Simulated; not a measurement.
# YAl2 with a Y vacancy: spectral function in the small cell's zone, part 2 of 3

Wanted: the spectral function A(k,E) of YAl2 with a Y vacancy along the parent's path.

DFT, PBEsol, plane-wave PAW, default files, scalar-relativistic.

So far. Step 2 (The host crystal): The run ends at a pressure of -1.27 GPa.

### Step 4. Unfolding onto the small cell

The supercell folds the bands of 4 small cells together. Projecting each state on the small cell's wave vectors undoes that and gives the initial-state part of what angle-resolved photoemission maps, without matrix elements.

Input file input.yaml:

```yaml
crystal:
  lattice:
    - [7.8488734902, 0.0, 0.0]
    - [0.0, 7.8488734902, 0.0]
    - [0.0, 0.0, 7.8488734902]
  atoms:
    - { symbol: "Y", position: [-0.0160444586, -0.0160444586, 0.0160444586] }
    - { symbol: "Y", position: [0.5160444586, 0.5160444586, 0.0160444586] }
    - { symbol: "Y", position: [0.5160444586, -0.0160444586, 0.4839555414] }
    - { symbol: "Y", position: [-0.0160444586, 0.5160444586, 0.4839555414] }
    - { symbol: "Y", position: [0.25, 0.25, 0.25] }
    - { symbol: "Y", position: [0.75, 0.25, 0.75] }
    - { symbol: "Y", position: [0.25, 0.75, 0.75] }
    - { symbol: Al, position: [0.6199852294, 0.6199852294, 0.6335096023] }
    - { symbol: Al, position: [0.1273351489, 0.1273351489, 0.6273351489] }
    - { symbol: Al, position: [0.1335096023, 0.6199852294, 0.1199852294] }
    - { symbol: Al, position: [0.6199852294, 0.1335096023, 0.1199852294] }
    - { symbol: Al, position: [0.6199852294, 0.3664903977, 0.3800147706] }
    - { symbol: Al, position: [0.1335096023, 0.8800147706, 0.3800147706] }
    - { symbol: Al, position: [0.1273351489, 0.3726648511, 0.8726648511] }
    - { symbol: Al, position: [0.6199852294, 0.8800147706, 0.8664903977] }
    - { symbol: Al, position: [0.3726648511, 0.3726648511, 0.6273351489] }
    - { symbol: Al, position: [0.8800147706, 0.8800147706, 0.6335096023] }
    - { symbol: Al, position: [0.8800147706, 0.3664903977, 0.1199852294] }
    - { symbol: Al, position: [0.3664903977, 0.8800147706, 0.1199852294] }
    - { symbol: Al, position: [0.3664903977, 0.6199852294, 0.3800147706] }
    - { symbol: Al, position: [0.8800147706, 0.1335096023, 0.3800147706] }
    - { symbol: Al, position: [0.8800147706, 0.6199852294, 0.8664903977] }
    - { symbol: Al, position: [0.3726648511, 0.1273351489, 0.8726648511] }
kpoints:
  mp_grid: { grid: [4, 4, 4] }
scf:
  occupations: { method: fermi_dirac, width: 0.05 }
  n_extra_bands: 24
hamiltonian:
  xc: pbesol
  pseudopotentials: { kind: paw }
output:
  forces: true
  stress: true
  dos:
    projected:
      site_lists:
        Y1: [0, 1, 2, 3]
        Y5: [4, 5, 6]
        Al8: [7, 9, 10, 11, 12, 14, 16, 17, 18, 19, 20, 21]
        Al9: [8, 13, 15, 22]
    de: 0.05
    e_range: [-30, 12]
    method: { smearing: { sigma: 0.1, scheme: gaussian } }
  eigenstates:
    kpoints:
      - [0.0, 0.0, 0.0]
      - [0.0, 0.1, 0.0]
      - [0.0, 0.2, 0.0]
      - [0.0, 0.3, 0.0]
      - [0.0, 0.4, 0.0]
      - [0.0, 0.5, 0.0]
      # [... 32 more points ...]
      - [0.25, 0.0, 0.0]
      - [0.125, 0.0, 0.0]
    e_range: [-9.0, 4.0]
    unfold: { supercell_matrix: [[-1, 1, 1], [1, -1, 1], [1, 1, -1]] }
```

The run is started by

```console
> dft run input.yaml --threads 4 --pin off --max-ram 10240MiB --backend cpu --events-out ev --progress --plain --runs-dir out
```

Numbers of over 12 decimals in the logs are rounded to 6 here.

Log:

```text
[...]
Crystal: 23 atoms, lattice volume = 483.528 Å³
Basis set: ecut = 420 eV, 9459 PW (Γ), exchange–correlation on 108×108×108 points (8 copies of the dense FFT grid, shifted against one another)
Bands: 87, of which v1, the nominal top of the filled ones, is band 63 counted from 1 (62 counted from 0)
Symmetry: 24 space group operations
[...]
k-points: 10 of 64 (time reversal used)
[...]
SCF iter   1: F=—  HF=-34969.157101 eV  |F-HF|=—  |Δ(HF+E_count)|=         —  Δρ=2.56e-3  dr2=9.03e-2  ethr=1.77e-3  ⟨swp⟩=6.8  Hψ=3960  notcnv=0  defer=24
[...]
SCF iter   7: F=-34969.145603 eV  HF=-34969.145603 eV  |F-HF|=4.77e-8  |Δ(HF+E_count)|=   1.42e-8  Δρ=2.81e-6  dr2=7.92e-8  ethr=8.00e-11  ⟨swp⟩=11.9  Hψ=4318  notcnv=0
SCF 1 converged in 7 iterations: F = -34969.145603 eV  dr2 = 7.92e-8
[...]
NSCF: frozen V_eff on 40 k-points
SCF converged after 7 iterations
Free energy (F): -34969.145603 eV
[...]
Internal energy: -34969.059923 eV  (E = F + TS)
E sigma→0 (E₀):  -34969.102763 eV
Entropy (-TS):   -0.085680 eV (-3.725 meV/atom)
Fermi energy:    8.436902 eV
[...]
--- Forces (eV/Å), atoms counted from 1 ---
  atom   1  Y     -0.01185955    -0.01185955     0.01185955
  atom   2  Y      0.01185955     0.01185955     0.01185955
  atom   3  Y      0.01185955    -0.01185955    -0.01185955
  atom   4  Y     -0.01185955     0.01185955    -0.01185955
  atom   5  Y      0.00000000    -0.00000000     0.00000000
  atom   6  Y      0.00000000     0.00000000    -0.00000000
  atom   7  Y      0.00000000    -0.00000000     0.00000000
  atom   8  Al     0.02068423     0.02068423     0.00605461
  atom   9  Al    -0.02812191    -0.02812191    -0.02812191
  atom  10  Al     0.00605461     0.02068423     0.02068423
  atom  11  Al     0.02068423     0.00605461     0.02068423
  atom  12  Al     0.02068423    -0.00605461    -0.02068423
  atom  13  Al     0.00605461    -0.02068423    -0.02068423
  atom  14  Al    -0.02812191     0.02812191     0.02812191
  atom  15  Al     0.02068423    -0.02068423    -0.00605461
  atom  16  Al     0.02812191     0.02812191    -0.02812191
  atom  17  Al    -0.02068423    -0.02068423     0.00605461
  atom  18  Al    -0.02068423    -0.00605461     0.02068423
  atom  19  Al    -0.00605461    -0.02068423     0.02068423
  atom  20  Al    -0.00605461     0.02068423    -0.02068423
  atom  21  Al    -0.02068423     0.00605461    -0.02068423
  atom  22  Al    -0.02068423     0.02068423    -0.00605461
  atom  23  Al     0.02812191    -0.02812191     0.02812191
  max |Σ_I F_I| component: 2.43e-17 eV/Å
--- Stress (GPa, compression-positive) ---
       -2.094336       0.000000      -0.000000
       -0.000000      -2.094336       0.000000
       -0.000000       0.000000      -2.094336
  P = ⅓ Tr σ = -2.0943 GPa (-20.943 kbar)
--- Band table (eV; the first three rows and the last of 10) ---
  k-point 0: bands = [... 59 lower, 8.5364, 8.9636, 8.9636, 9.1016, 9.1801, 9.2018, 9.2018, 9.2018, ... 20 higher]
  k-point 1: bands = [... 59 lower, 8.0480, 8.2831, 8.7115, 8.7115, 8.7121, 9.0392, 9.0410, 9.0410, ... 20 higher]
  k-point 2: bands = [... 59 lower, 7.6245, 7.9683, 8.0594, 8.1055, 8.1055, 9.0284, 9.0557, 9.0557, ... 20 higher]
  k-point 9: bands = [... 59 lower, 8.1748, 8.1748, 8.1748, 8.2438, 8.2438, 8.4369, 9.7149, 9.7149, ... 20 higher]
```

Wall time 40 s (4 threads of Intel Xeon at 2.60GHz (Ice Lake), shared host); peak memory 2 GiB; 2.6 min of CPU time.

Numbers from this step:

```
pressure                                       : -2.094 GPa
zero of energy                                 : Fermi level
share of occupied states in no projected shell : 0.0059 of the occupied states in the window
DOS at the Fermi level                         : 10.45 states/eV/cell
```

A(k,E), total over k along the path and E. Zero: Fermi level.

Ten even steps from '_' (0.02 eV⁻¹) to '@' (4.67 eV⁻¹), each cell a mean:
```
::--++++==::......::..::--==++==--::--==**==::::----==--::..
..::--++++::::..::--==::--====--::..::--==++++++----====--..
::::----==++========----::--==--::::::------========--::====
::::::....--****++====----::::::::::::::::--::::--==----==**
::........==####++--::----::....::::..............::--==**%%
______..--++====++----::::::..__________::::::----::::::====
____..====--::..::====--------..______::========--::::::--..
__..==++--..______::--++--------..__..++--......--======..__
==****--..________::::::====++++++==**==--======----++--____
@@##--::................--====**%%@@##==--::....----::--....
@@##==--::::....::..::::....::==##@@**--....__..::..__..--..
::==++++==--====--::........::==--::==**++----::..______::--
--::..--==++++++--::::::::::::::::--::::--====--::..____..++
..::..__....::::::........::....::..::..__....::::::::::--::
____::..________..::::..::......______..________..::----..__
______::______________..__..::________....__________________
________::______________..::____________....________________
__________::__________..::________________..........________
____________::--------..____________________......::--------
__________..::::::::::::______________________....::::::::::
________..::__________..::..______________..::::..__________
____..::..________________..::________..::..________________
```
Columns: k along the path (Å⁻¹) from 0 to 3.59 (not evenly spaced); rows upwards: E (eV) from -8.7 to 3.02.

Peaks of A(k,E) at the labelled points: for each region the eleven nearest the zero at most, each over 6 % of that point's highest, less those above the energy where the solved bands run out; weight and spread sum the levels within three half widths or 0.3 eV, so near peaks share levels. Peaks of the spectral function, the first 40 of 50 rows:

| point | weight on | E (eV) | A (1/eV) | weight near the peak | rms spread of levels (eV) |
| --- | --- | --- | --- | --- | --- |
| Γ | total | -3.68 | 2.066 | 1.432 | 0.188 |
| Γ | total | -3.24 | 1.327 | 1.422 | 0.188 |
| Γ | total | -2.48 | 5.836 | 5.429 | 0.164 |
| Γ | total | -2.2 | 6.143 | 7.285 | 0.296 |
| Γ | total | -1.78 | 4.099 | 4.596 | 0.213 |
| Γ | total | 0.74 | 1.87 | 1.413 | 0.208 |
| Γ | total | 1.92 | 1.668 | 1.07 | 0.113 |
| X | total | -7.12 | 3.069 | 1.985 | 0.041 |
| X | total | -3.66 | 3.033 | 3.523 | 0.24 |
| X | total | -3.34 | 2.925 | 3.523 | 0.24 |
| X | total | -2.46 | 0.983 | 0.524 | 0.104 |
| X | total | 0.1 | 2.476 | 2.203 | 0.266 |
| X | total | 0.82 | 5.068 | 4.862 | 0.221 |
| X | total | 1.66 | 2.011 | 2.22 | 0.302 |
| U | total | -6.88 | 1.896 | 1.962 | 0.215 |
| U | total | -4.82 | 1.541 | 0.908 | 0.052 |
| U | total | -3.7 | 1.572 | 1.097 | 0.179 |
| U | total | -2.84 | 1.594 | 0.961 | 0.127 |
| U | total | -1.3 | 1.616 | 1.204 | 0.229 |
| U | total | -0.56 | 2.781 | 2.208 | 0.224 |
| U | total | 0.24 | 1.638 | 1.01 | 0.175 |
| U | total | 1.02 | 2.538 | 2.169 | 0.197 |
| U | total | 1.62 | 1.932 | 2.437 | 0.339 |
| U | total | 2.24 | 2.375 | 2.269 | 0.289 |
| K | total | -6.88 | 1.896 | 1.962 | 0.215 |
| K | total | -4.82 | 1.541 | 0.908 | 0.052 |
| K | total | -3.7 | 1.572 | 1.097 | 0.179 |
| K | total | -2.84 | 1.594 | 0.961 | 0.127 |
| K | total | -1.3 | 1.616 | 1.204 | 0.229 |
| K | total | -0.56 | 2.781 | 2.208 | 0.224 |
| K | total | 0.24 | 1.638 | 1.01 | 0.175 |
| K | total | 1.02 | 2.538 | 2.169 | 0.197 |
| K | total | 1.62 | 1.932 | 2.437 | 0.339 |
| K | total | 2.24 | 2.375 | 2.269 | 0.289 |
| L | total | -7.82 | 1.539 | 1 | 0.061 |
| L | total | -6.72 | 1.34 | 1 | 0.196 |
| L | total | -3.3 | 2.725 | 2.25 | 0.17 |
| L | total | -1.56 | 2.927 | 2 | 0.094 |
| L | total | -0.26 | 3.387 | 2.25 | 0.088 |
| L | total | 1.28 | 1.605 | 0.75 | 0 |

The DOS has structure finer than the step of the table below, so its rows give means over 1 eV, whole bins alone (the curve runs from -24.3 to 2.73 eV). Peaks (eV: height): total -22.5: 97.2, -22.2: 76.6, -1.6: 20.6, 2.2: 22.7; Al 3p -3.7: 6.57, -2.5: 8.98, -2.0: 9.62, -1.6: 12.3; Y 4d 0.2: 8.67, 1.2: 11.1, 2.2: 12.3, 2.5: 8.18; Al 3s -7.7: 4.56, -6.5: 3.44, -4.0: 3.84, -3.7: 4.98; Y 5s 1.2: 1.17, 1.7: 1.16, 2.1: 1.54, 2.5: 1.13.

* holds the states left over by the projection beside any projected weight of its own. The DOS by E, zero at the Fermi level; means over each step; values in states/eV/cell:

| E (eV) | total | Al 3p | Y 4d | Al 3s | Y 5s | Y 5p* | Y 4p |
| --- | --- | --- | --- | --- | --- | --- | --- |
| -23 | 5.71 | 0.125 | 0.0158 | 0.0159 | 0.00463 | 0 | 5.55 |
| -22 | 36.3 | 0.568 | 0.104 | 0.0611 | 0.0516 | 0 | 35.5 |
| -21 | 0 | 0 | 0 | 0 | 0 | 0 | 0 |
| -20 | 0 | 0 | 0 | 0 | 0 | 0 | 0 |
| -19 | 0 | 0 | 0 | 0 | 0 | 0 | 0 |
| -18 | 0 | 0 | 0 | 0 | 0 | 0 | 0 |
| -17 | 0 | 0 | 0 | 0 | 0 | 0 | 0 |
| -16 | 0 | 0 | 0 | 0 | 0 | 0 | 0 |
| -15 | 0 | 0 | 0 | 0 | 0 | 0 | 0 |
| -14 | 0 | 0 | 0 | 0 | 0 | 0 | 0 |
| -13 | 0 | 0 | 0 | 0 | 0 | 0 | 0 |
| -12 | 0 | 0 | 0 | 0 | 0 | 0 | 0 |
| -11 | 0 | 0 | 0 | 0 | 0 | 0 | 0 |
| -10 | 0 | 0 | 0 | 0 | 0 | 0 | 0 |
| -9 | 1.07 | 0.159 | 0.00987 | 0.632 | 0.255 | 0.00888 | 0 |
| -8 | 5.49 | 1.85 | 0.264 | 2.83 | 0.442 | 0.110 | 0 |
| -7 | 4.41 | 2.10 | 0.492 | 1.63 | 0.115 | 0.0765 | 0 |
| -6 | 3.97 | 2.11 | 0.497 | 1.22 | 0.0939 | 0.0476 | 0 |
| -5 | 3.99 | 2.24 | 0.372 | 0.923 | 0.389 | 0.0668 | 0 |
| -4 | 10.2 | 4.94 | 1.62 | 2.98 | 0.406 | 0.216 | 0 |
| -3 | 6.95 | 3.72 | 1.39 | 1.38 | 0.333 | 0.125 | 0 |
| -2 | 13.2 | 8.56 | 3.20 | 0.790 | 0.430 | 0.257 | 0 |
| -1 | 13.7 | 7.16 | 5.06 | 0.964 | 0.204 | 0.336 | 0 |
| 0 | 10.9 | 3.96 | 5.80 | 0.536 | 0.263 | 0.368 | 0 |
| 1 | 12.0 | 2.86 | 6.62 | 1.11 | 0.639 | 0.746 | 0 |
| 2 | 16.9 | 3.80 | 8.83 | 1.63 | 1.06 | 1.61 | 0 |

Simulated valence spectra by photon energy, shown to 13 eV, since a deeper line would dwarf them at some energies; the 100 % can be that line's tail at the edge; this run's widths, added to any smearing of the DOS itself: Gaussian 0.15 eV, Lorentzian 0.2 eV. The intensity by binding energy, zero at the Fermi level; values in % of the maximum within 13 eV:

| binding energy (eV) | 21.2 eV | 150 eV | 400 eV | 1486.7 eV | 5414.7 eV |
| --- | --- | --- | --- | --- | --- |
| -1.0 | 2.03 | 2.26 | 2.19 | 2.31 | 2.41 |
| -0.5 | 4.85 | 5.01 | 4.98 | 5.09 | 4.85 |
| 0.0 | 41.8 | 38.7 | 40.1 | 40.0 | 34.1 |
| 0.5 | 99.3 | 99.3 | 99.3 | 99.3 | 87.4 |
| 1.0 | 74.6 | 83.5 | 79.2 | 78.8 | 71.9 |
| 1.5 | 71.4 | 90.9 | 80.7 | 78.3 | 71.0 |
| 2.0 | 46.4 | 70.7 | 58.3 | 56.6 | 58.1 |
| 2.5 | 34.5 | 58.7 | 47.8 | 49.4 | 59.8 |
| 3.0 | 19.1 | 31.9 | 27.4 | 31.2 | 42.2 |
| 3.5 | 33.4 | 58.6 | 51.4 | 62.2 | 88.0 |
| 4.0 | 28.9 | 57.8 | 48.6 | 59.4 | 89.4 |
| 4.5 | 13.8 | 35.3 | 27.7 | 34.3 | 57.9 |
| 5.0 | 6.64 | 18.5 | 14.3 | 18.0 | 31.3 |
| 5.5 | 6.24 | 14.2 | 11.5 | 14.0 | 21.0 |
| 6.0 | 6.92 | 17.9 | 14.2 | 17.8 | 27.9 |
| 6.5 | 15.7 | 39.6 | 31.9 | 40.4 | 64.2 |
| 7.0 | 8.57 | 22.8 | 18.6 | 24.6 | 40.3 |
| 7.5 | 7.55 | 27.1 | 22.1 | 31.9 | 57.7 |
| 8.0 | 5.12 | 24.3 | 19.8 | 30.7 | 61.2 |
| 8.5 | 2.31 | 14.8 | 12.2 | 20.7 | 45.8 |
| 9.0 | 0.830 | 5.77 | 4.98 | 9.02 | 21.1 |
| 9.5 | 0.319 | 1.26 | 1.13 | 1.97 | 4.21 |
| 10.0 | 0.226 | 0.770 | 0.724 | 1.30 | 2.76 |
| 10.5 | 0.178 | 0.587 | 0.580 | 1.10 | 2.36 |
| 11.0 | 0.147 | 0.493 | 0.510 | 1.02 | 2.23 |
| 11.5 | - | 0.438 | 0.474 | 1.00 | 2.23 |
| 12.0 | - | 0.406 | 0.458 | 1.01 | 2.30 |
| 12.5 | - | 0.388 | 0.456 | 1.05 | 2.42 |

Maxima picked by a test of local sharpness, so broad peaks and shoulders can be missing; peaks within 0.45 eV of a curve's cut are left out. Valence peaks, by row, the first 40 of 47 rows:

| photon energy (eV) | binding energy (eV) | height (% of the maximum within 13 eV) | main shell | its share (%) |
| --- | --- | --- | --- | --- |
| 21.2 | 7.7 | 9.294 | Y 4d | 74.56 |
| 21.2 | 7.1 | 8.999 | Y 4d | 84.7 |
| 21.2 | 6.5 | 16.11 | Y 4d | 86.16 |
| 21.2 | 5.65 | 7.373 | Y 4d | 87.66 |
| 21.2 | 3.6 | 36.48 | Y 4d | 91.47 |
| 21.2 | 1.55 | 73.58 | Y 4d | 95.75 |
| 21.2 | 0.5 | 100 | Y 4d | 97.64 |
| 150 | 22.4 | 783.3 | Y 4p | 99.02 |
| 150 | 7.7 | 36.88 | Al 3s | 55.2 |
| 150 | 7.1 | 24.15 | Al 3s | 42.71 |
| 150 | 6.5 | 40.57 | Al 3p | 39.43 |
| 150 | 5.65 | 17.2 | Al 3p | 41.46 |
| 150 | 4.7 | 36.19 | Al 3p | 46.64 |
| 150 | 3.95 | 59.29 | Al 3p | 35.93 |
| 150 | 3.65 | 66.16 | Y 4d | 34.54 |
| 150 | 1.55 | 93.18 | Y 4d | 52.21 |
| 150 | 0.5 | 100 | Y 4d | 67.42 |
| 400 | 22.4 | 1195 | Y 4p | 99.55 |
| 400 | 7.7 | 29.92 | Al 3s | 59.86 |
| 400 | 7.1 | 19.82 | Al 3s | 45.77 |
| 400 | 6.5 | 32.72 | Al 3s | 38.75 |
| 400 | 5.65 | 13.88 | Y 4d | 38.79 |
| 400 | 4.7 | 28.07 | Y 4d | 33.66 |
| 400 | 3.65 | 57.48 | Y 4d | 47.94 |
| 400 | 1.55 | 82.94 | Y 4d | 70.73 |
| 400 | 0.5 | 100 | Y 4d | 81.3 |
| 1487 | 22.4 | 3499 | Y 4p | 99.85 |
| 1487 | 7.7 | 44.34 | Al 3s | 73.63 |
| 1487 | 7.1 | 26.39 | Al 3s | 62.69 |
| 1487 | 6.5 | 41.39 | Al 3s | 55.83 |
| 1487 | 5.65 | 16.92 | Al 3s | 51.23 |
| 1487 | 4.7 | 35.19 | Al 3s | 45.96 |
| 1487 | 3.65 | 70 | Al 3s | 49.06 |
| 1487 | 2.45 | 50.95 | Y 4d | 53.86 |
| 1487 | 1.55 | 80.47 | Y 4d | 71.88 |
| 1487 | 0.5 | 100 | Y 4d | 80.17 |
| 5415 | 22.4 | 8678 | Y 4p | 99.92 |
| 5415 | 8.3 | 57 | Al 3s | 72.25 |
| 5415 | 7.75 | 83.61 | Al 3s | 80.09 |
| 5415 | 7.1 | 43.3 | Al 3s | 78.24 |

[end of part 2 of 3]

[Logs are printed without paths, hosts, clocks, repeated set-up lines and the standing remarks that a program may print on its own settings, such as how far it seeks lower states.]

[Hosts, paths, dates, database ids (printed as entryN), source tags and the programs' standing remarks are cut or masked in the printed files.]

[Maps of the electrostatic potential energy from the program leave out the sawtooth potential of an applied field or a dipole correction, so their vacuum need not be flat; work functions include it.]
